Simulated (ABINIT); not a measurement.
**A GW run on Selenium (P3_121, 3 atoms a cell) in ABINIT, with inputs changed**

Aim: change inputs of a GW run on Selenium (P3_121, 3 atoms a cell) and see what moves.

Method: PBE and many-body steps on it, plane waves, in ABINIT 10.8.3.

## 1. Set-up

Symmetry: P3_121, No. 152, trigonal system. The conventional cell has a = 4.366 Å, b = 4.366 Å, c = 4.954 Å, α = 90.00°, β = 90.00°, γ = 120.00°. Nearest to Se lie 2 Se at 2.37 Å.

The cell and positions come from the Crystallography Open Database and are kept as given unless a step says otherwise.

## 2. Screening, 3×3×2 mesh, 137 bands, screening to 152.4 eV

This step: ABINIT 10.8.3; RPA screening on PBE, plane waves, norm-conserving pseudopotentials.

The RPA dielectric matrix is built and inverted for each q.

Input file run.abi:

```
acell 3*1.0 Angstrom
rprim 
  4.366199999998 0.000000000000 0.000000000000
  -2.183099999999 3.781240118002 0.000000000000
  0.000000000000 0.000000000000 4.953600000000
ntypat 1
znucl 34
natom 3
typat 1 1 1
xred 
  0.225400000000 -0.000000000000 0.333333333333
  -0.000000000000 0.225400000000 0.666666666667
  0.774600000000 0.774600000000 0.000000000000
pp_dirpath "pseudos"
pseudos "Se.upf"
ecut 39
ngkpt 3 3 2
nshiftk 1
shiftk 0 0 0
kptopt 1
chksymbreak 0
istwfk *1
occopt 1
irdwfk 1
optdriver 3
nband 137
ecuteps 5.6
inclvkb 2
awtr 1
symchi 1
indata_prefix "in"
outdata_prefix "out"
tmpdata_prefix "tmp"
```

Launch:

```bash
> OMP_NUM_THREADS=1 mpirun -n 4 abinit run.abi > log
```

Output:

```text
.Version 10.8.3 of ABINIT. v10.8.2 released Aug 2026.

 Symmetries : space group P3_1 2 1 (#152); Bravais hP (primitive hexag.)
[... echo of the input left out ...]
== DATASET  1 ==================================================================
-   mpi_nproc: 4, omp_nthreads: 1 (-1 if OMP is not activated)

--- !DatasetInfo
iteration_state: {dtset: 1, }
dimensions: {natom: 3, nkpt: 6, mband: 137, nsppol: 1, nspinor: 1, nspden: 1, mpw: 6441, }
cutoff_energies: {ecut:  39.0, pawecutdg:  -1.0, }
electrons: {nelect:   4.80000000E+01, charge:   0.00000000E+00, occopt:   1.00000000E+00, tsmear:   1.00000000E-02, }

 SCREENING: Calculation of the susceptibility and dielectric matrices

 Based on a program developped by R.W. Godby, V. Olevano, G. Onida, and L. Reining.
 Incorporated in ABINIT by V. Olevano, G.-M. Rignanese, and M. Torrent.
.Using double precision arithmetic ; gwpc =  8

[... cell and pseudopotentials left out ...]
--------------------------------------------------------------------------------

 ==== K-mesh for the wavefunctions ====
 Number of points in the irreducible wedge :     6
[... list of points left out ...]
 Together with  6 symmetry operations and time-reversal symmetry
 yields    18 points in the full Brillouin Zone.

 ==== Q-mesh for the screening function ====
 Number of points in the irreducible wedge :     6
[... list of points left out ...]
 Together with  6 symmetry operations and time-reversal symmetry
 yields    18 points in the full Brillouin Zone.

 setmesh: FFT mesh size selected  =    32x   32x   45
          total number of points  =        46080

 vcoul_init : cutoff-mode = AUXILIARY_FUNCTION
 q-points for optical limit:   1
     1)      0.000010    0.000020    0.000030

- screening: taking advantage of time-reversal symmetry
- Maximum band index for partially occupied states nbvw = 24
- Remaining bands to be divided among processors   nbcw = 113
- Number of bands treated by each node ~28

 Number of electrons calculated from density =   48.0000; Expected =   48.0000
 average of density, n =  0.086973
 r_s =    1.4002
 omega_plasma =   28.4478 [eV]

 calculating chi0 at frequencies [eV] :
  1    0.000000E+00    0.000000E+00
  2    0.000000E+00    2.844779E+01

--------------------------------------------------------------------------------
  q-point number  1        q = ( 0.000000, 0.000000, 0.000000) [r.l.u.]
--------------------------------------------------------------------------------
[... chi0 elements left out ...]
 For q-point:  0.000010 0.000020 0.000030
  dielectric constant =  16.1608
  dielectric constant without local fields =  18.3683

  Average fulfillment of the sum rule on Im[epsilon] for q-point    1 :     51.99  [%]
[... wings left out ...]
  q-point number  2        q = ( 0.333333, 0.000000, 0.000000) [r.l.u.]
--------------------------------------------------------------------------------
[... chi0 elements left out ...]
  Average fulfillment of the sum rule on Im[epsilon] for q-point    2 :     57.45  [%]

 [... 4 further q-points ...]
```

Elapsed: 68 s, on 4 MPI ranks of Intel Xeon 6975P-C (Granite Rapids), shared host; peak memory 1.4 GiB; 4.4 min of CPU time.

This step gave:

- ε∞ with local fields, on this mesh, along the program's q direction: 16.16
- the same without local fields: 18.37
- plasma frequency: 28.45 eV
- plane waves in the screening matrix: 363

Local fields lower ε∞ by 12 %. On a Γ-centred mesh this coarse the value itself is usually too large, while a short band sum pulls it down.

## 3. Base

The self-energy is evaluated for the states that the input lists, and the levels follow from it, in one-shot runs by the linearised quasiparticle equation.

This step: G0W0 on PBE, plane waves, norm-conserving pseudopotentials.

Edit run.abi of step 2 so:

```diff
@@ -24,8 +24,17 @@
 irdwfk 1
-optdriver 3
+optdriver 4
 nband 137
+gwcalctyp 0
+ecutsigx 39
+symsigma 1
+nkptgw 2
+kptgw 
+  0.3333333333 0.3333333333 0.5000000000
+  0.0000000000 0.0000000000 0.0000000000
+bdgw 
+  23 27
+  22 26
 ecuteps 5.6
-inclvkb 2
-awtr 1
-symchi 1
+irdscr 1
+ppmodel 1
 indata_prefix "in"
```

Output:

```text
.Version 10.8.3 of ABINIT. v10.8.2 released Aug 2026.

 Symmetries : space group P3_1 2 1 (#152); Bravais hP (primitive hexag.)
[... echo of the input left out ...]
== DATASET  1 ==================================================================
-   mpi_nproc: 4, omp_nthreads: 1 (-1 if OMP is not activated)

--- !DatasetInfo
iteration_state: {dtset: 1, }
dimensions: {natom: 3, nkpt: 6, mband: 137, nsppol: 1, nspinor: 1, nspden: 1, mpw: 6441, }
cutoff_energies: {ecut:  39.0, pawecutdg:  -1.0, }
electrons: {nelect:   4.80000000E+01, charge:   0.00000000E+00, occopt:   1.00000000E+00, tsmear:   1.00000000E-02, }

 SIGMA: Calculation of the GW corrections

 Based on a program developped by R.W. Godby, V. Olevano, G. Onida, and L. Reining.
 Incorporated in ABINIT by V. Olevano, G.-M. Rignanese, and M. Torrent.
.Using double precision arithmetic ; gwpc =  8

[... cell and pseudopotentials left out ...]
--------------------------------------------------------------------------------

 ==== K-mesh for the wavefunctions ====
 Number of points in the irreducible wedge :     6
[... list of points left out ...]
 Together with  6 symmetry operations and time-reversal symmetry
 yields    18 points in the full Brillouin Zone.

 ==== Q-mesh for screening function ====
 Number of points in the irreducible wedge :     6
[... list of points left out ...]
 Together with  6 symmetry operations and time-reversal symmetry
 yields    18 points in the full Brillouin Zone.

 vcoul_init : cutoff-mode = AUXILIARY_FUNCTION
 q-points for optical limit:   1
     1)      0.000010    0.000020    0.000030
 setmesh: FFT mesh size selected  =    45x   45x   54
          total number of points  =       109350

 Number of electrons calculated from density =   48.0000; Expected =   48.0000
 average of density, n =  0.086973
 r_s =    1.4002
 omega_plasma =   28.4478 [eV]

 === KS Band Gaps ===
  >>>> For spin  1
   Minimum direct gap =   1.2349 [eV], located at k-point      :   0.3333  0.3333  0.5000
   Fundamental gap    =   1.2349 [eV], Top of valence bands at :   0.3333  0.3333  0.5000
                                       Bottom of conduction at :   0.3333  0.3333  0.5000
 SIGMA fundamental parameters:
 PLASMON POLE MODEL  1
 number of plane-waves for SigmaX                 6441
 number of plane-waves for SigmaC and W            363
 number of plane-waves for wavefunctions          6441
 number of bands                                   137
 number of independent spin polarizations            1
 number of spinorial components                      1
 number of k-points in IBZ                           6
 number of q-points in IBZ                           6
 number of symmetry operations                       6
 number of k-points in BZ                           18
 number of q-points in BZ                           18
 number of frequencies for dSigma/dE                 9
 frequency step for dSigma/dE [eV]                0.25
 number of omega for Sigma on real axis              0
 max omega for Sigma on real axis  [eV]           0.00
 zcut for avoiding poles [eV]                     0.10

 EPSILON^-1 parameters (SCR file):
 dimension of the eps^-1 matrix on file            363
 dimension of the eps^-1 matrix used               363
 number of plane-waves for wavefunctions          6441
 number of bands                                   137
 number of q-points in IBZ                           6
 number of frequencies                               2
 number of real frequencies                          1
 number of imag frequencies                          1

 matrix elements of self-energy operator (all in [eV])

 Perturbative Calculation

--- !SelfEnergy_ee
iteration_state: {dtset: 1, }
kpoint     : [   0.333,    0.333,    0.500, ]
spin       : 1
KS_gap     :    1.235
QP_gap     :    1.999
Delta_QP_KS:    0.764
data: !SigmaeeData |
     Band     E0 <VxcDFT>   SigX SigC(E0)      Z dSigC/dE  Sig(E)    E-E0       E
       23   2.802 -14.046 -17.255   1.957   0.778  -0.285 -15.021  -0.975   1.827
       24   2.802 -14.046 -17.255   1.957   0.778  -0.285 -15.021  -0.975   1.827
       25   4.037 -13.572 -10.519  -3.321   0.783  -0.277 -13.783  -0.210   3.826
       26   5.714 -13.608 -10.264  -3.593   0.779  -0.283 -13.802  -0.195   5.519
       27   5.714 -13.608 -10.264  -3.593   0.779  -0.283 -13.802  -0.195   5.519

--- !SelfEnergy_ee
iteration_state: {dtset: 1, }
kpoint     : [   0.000,    0.000,    0.000, ]
spin       : 1
KS_gap     :    2.275
QP_gap     :    3.112
Delta_QP_KS:    0.837
data: !SigmaeeData |
     Band     E0 <VxcDFT>   SigX SigC(E0)      Z dSigC/dE  Sig(E)    E-E0       E
       22   0.979 -12.735 -16.797   2.790   0.766  -0.305 -13.710  -0.975   0.004
       23   0.979 -12.735 -16.797   2.790   0.766  -0.305 -13.710  -0.975   0.004
       24   2.611 -13.614 -17.463   2.482   0.773  -0.293 -14.671  -1.057   1.554
       25   4.887 -13.552 -10.363  -3.472   0.781  -0.280 -13.773  -0.221   4.666
       26   4.887 -13.552 -10.363  -3.472   0.781  -0.280 -13.773  -0.221   4.666

== END DATASET(S) ==============================================================
================================================================================

 -outvars: echo values of variables after computation  --------
           etotal      0.0000000000E+00
            nband         137
             nkpt           6
          spgroup         152
 [... the other variables as echoed above ...]

 Calculation completed.
```

Wall time 19 s (4 MPI ranks); peak memory 1.2 GiB; 67 s of CPU time.

Numbers from this step:

```
G0W0 gap on the points computed              : 1.999 eV
starting gap on the mesh                     : 1.235 eV
k of the valence top                         : 0.3333, 0.3333, 0.5
k of the conduction bottom                   : 0.3333, 0.3333, 0.5
Z at the valence top                         : 0.778
Z at the conduction bottom                   : 0.783
least direct G0W0 gap on the computed points : 1.999 eV
```

The gap on the mesh goes from 1.23 eV to 2.00 eV, a correction of +0.76 eV.

## 4. Coulomb singularity

Edit run.abi of step 3 so:

```diff
@@ -39,2 +39,3 @@
 ppmodel 1
+gw_icutcoul 3
 indata_prefix "in"
```

Output:

```text
.Version 10.8.3 of ABINIT. v10.8.2 released Aug 2026.

 Symmetries : space group P3_1 2 1 (#152); Bravais hP (primitive hexag.)
[... echo of the input left out ...]
== DATASET  1 ==================================================================
-   mpi_nproc: 4, omp_nthreads: 1 (-1 if OMP is not activated)

--- !DatasetInfo
iteration_state: {dtset: 1, }
dimensions: {natom: 3, nkpt: 6, mband: 137, nsppol: 1, nspinor: 1, nspden: 1, mpw: 6441, }
cutoff_energies: {ecut:  39.0, pawecutdg:  -1.0, }
electrons: {nelect:   4.80000000E+01, charge:   0.00000000E+00, occopt:   1.00000000E+00, tsmear:   1.00000000E-02, }

 SIGMA: Calculation of the GW corrections

 Based on a program developped by R.W. Godby, V. Olevano, G. Onida, and L. Reining.
 Incorporated in ABINIT by V. Olevano, G.-M. Rignanese, and M. Torrent.
.Using double precision arithmetic ; gwpc =  8

[... cell and pseudopotentials left out ...]
--------------------------------------------------------------------------------

 ==== K-mesh for the wavefunctions ====
 Number of points in the irreducible wedge :     6
[... list of points left out ...]
 Together with  6 symmetry operations and time-reversal symmetry
 yields    18 points in the full Brillouin Zone.

 ==== Q-mesh for screening function ====
 Number of points in the irreducible wedge :     6
[... list of points left out ...]
 Together with  6 symmetry operations and time-reversal symmetry
 yields    18 points in the full Brillouin Zone.

 vcoul_init : cutoff-mode = CRYSTAL
 q-points for optical limit:   1
     1)      0.000010    0.000020    0.000030
 setmesh: FFT mesh size selected  =    45x   45x   54
          total number of points  =       109350

 Number of electrons calculated from density =   48.0000; Expected =   48.0000
[...]
number of omega for Sigma on real axis              0
 max omega for Sigma on real axis  [eV]           0.00
 zcut for avoiding poles [eV]                     0.10

 EPSILON^-1 parameters (SCR file):
 dimension of the eps^-1 matrix on file            363
 dimension of the eps^-1 matrix used               363
 number of plane-waves for wavefunctions          6441
 number of bands                                   137
 number of q-points in IBZ                           6
 number of frequencies                               2
 number of real frequencies                          1
 number of imag frequencies                          1

 matrix elements of self-energy operator (all in [eV])

 Perturbative Calculation

--- !SelfEnergy_ee
iteration_state: {dtset: 1, }
kpoint     : [   0.333,    0.333,    0.500, ]
spin       : 1
KS_gap     :    1.235
QP_gap     :    1.990
Delta_QP_KS:    0.755
data: !SigmaeeData |
     Band     E0 <VxcDFT>   SigX SigC(E0)      Z dSigC/dE  Sig(E)    E-E0       E
       23   2.802 -14.046 -16.931   1.805   0.784  -0.276 -14.893  -0.847   1.955
       24   2.802 -14.046 -16.931   1.805   0.784  -0.276 -14.893  -0.847   1.955
       25   4.037 -13.572 -10.519  -3.169   0.789  -0.268 -13.664  -0.092   3.945
[...]
--- !SelfEnergy_ee
iteration_state: {dtset: 1, }
kpoint     : [   0.000,    0.000,    0.000, ]
spin       : 1
KS_gap     :    2.275
QP_gap     :    3.103
Delta_QP_KS:    0.828
data: !SigmaeeData |
     Band     E0 <VxcDFT>   SigX SigC(E0)      Z dSigC/dE  Sig(E)    E-E0       E
[...]
25   4.887 -13.552 -10.363  -3.320   0.786  -0.272 -13.655  -0.103   4.784
       26   4.887 -13.552 -10.363  -3.320   0.786  -0.272 -13.655  -0.103   4.784

== END DATASET(S) ==============================================================
================================================================================

 -outvars: echo values of variables after computation  --------
           etotal      0.0000000000E+00
            nband         137
             nkpt           6
          spgroup         152
 [... the other variables as echoed above ...]

 Calculation completed.
```

Run time: 20 s. Hardware: 4 MPI ranks; peak memory 1.2 GiB.

This step gave:

- G0W0 gap on the points computed: 1.990 eV
- starting gap on the mesh: 1.235 eV
- k of the valence top: 0.3333, 0.3333, 0.5
- k of the conduction bottom: 0.3333, 0.3333, 0.5
- Z at the valence top: 0.784
- Z at the conduction bottom: 0.789
- least direct G0W0 gap on the computed points: 1.990 eV

Against G0W0 in ABINIT (3×3×2 mesh, 137 bands, screening to 152.4 eV, Godby-Needs plasmon pole), the gap moves by −0.009 eV.

## 5. Side by side

Times are wall times on 4 MPI ranks of Intel Xeon 6975P-C (Granite Rapids), shared host, good to a factor of about two. A run's time includes the screening step that it read.

```tsv
run	mesh	bands	screening cutoff (eV)	DFT gap (eV)	gap on the mesh (eV)	direct (eV)	ε∞ used	time
base	3×3×2	137	152.4	1.235	1.999	1.999	16.16	87 s
Coulomb singularity	3×3×2	137	152.4	1.235	1.990	1.990	16.16	88 s
```

## 6. Outcome

| Property | Result |
| --- | --- |
| base | 1.999 eV |
| Coulomb singularity | 1.990 eV |
| known limits | not at the basis limit; exchange with frozen shells missing; no spin-orbit coupling; coarse k mesh |

In words: Coulomb singularity: −0.009 eV against base (keys changed: gw_icutcoul). Bands and cutoff are finite, so the gap is not at the basis limit. The miss can reach some tenths of an eV and take either sign; the mesh is an error of its own. In the G0W0 runs levels were corrected at 2 k points alone, so a gap called «on the mesh» is the least over those, and an edge elsewhere would be missed. The 3×3×2 mesh is coarse for this cell, which bears on the long-range parts of exchange and screening. The norm-conserving file of at least one element keeps a d shell over frozen s and p shells of the same row. Exchange with those shells is missing from the self-energy, an error of 0.3 to 0.9 eV in cases checked, whose sign depends on which edge lies on those atoms. The many-body steps are scalar-relativistic: spin-orbit coupling is not in them.

[Paths, hosts, dates, memory and timing lines, banners, echoed tables and standing remarks are left out of the program output.]

[Logs are printed without paths, hosts, clocks, repeated set-up lines and the standing remarks that a program may print on its own settings, such as how far it seeks lower states.]

[Runs of the session that timed out or met a known fault of the program may be left out.]

[Hosts, paths, dates, database ids (printed as entryN), source tags and the programs' standing remarks are cut or masked in the printed files.]

[G0W0 gaps are taken among the corrected bands and points alone; a level outside them can change the order at an edge.]

[Where the unnamed code stands beside ABINIT at settings called matched, ABINIT's density can come from a denser mesh and the files from another edition; pairs whose starting gaps differed by over 0.03 eV were left out, so agreement reads better than it is.]
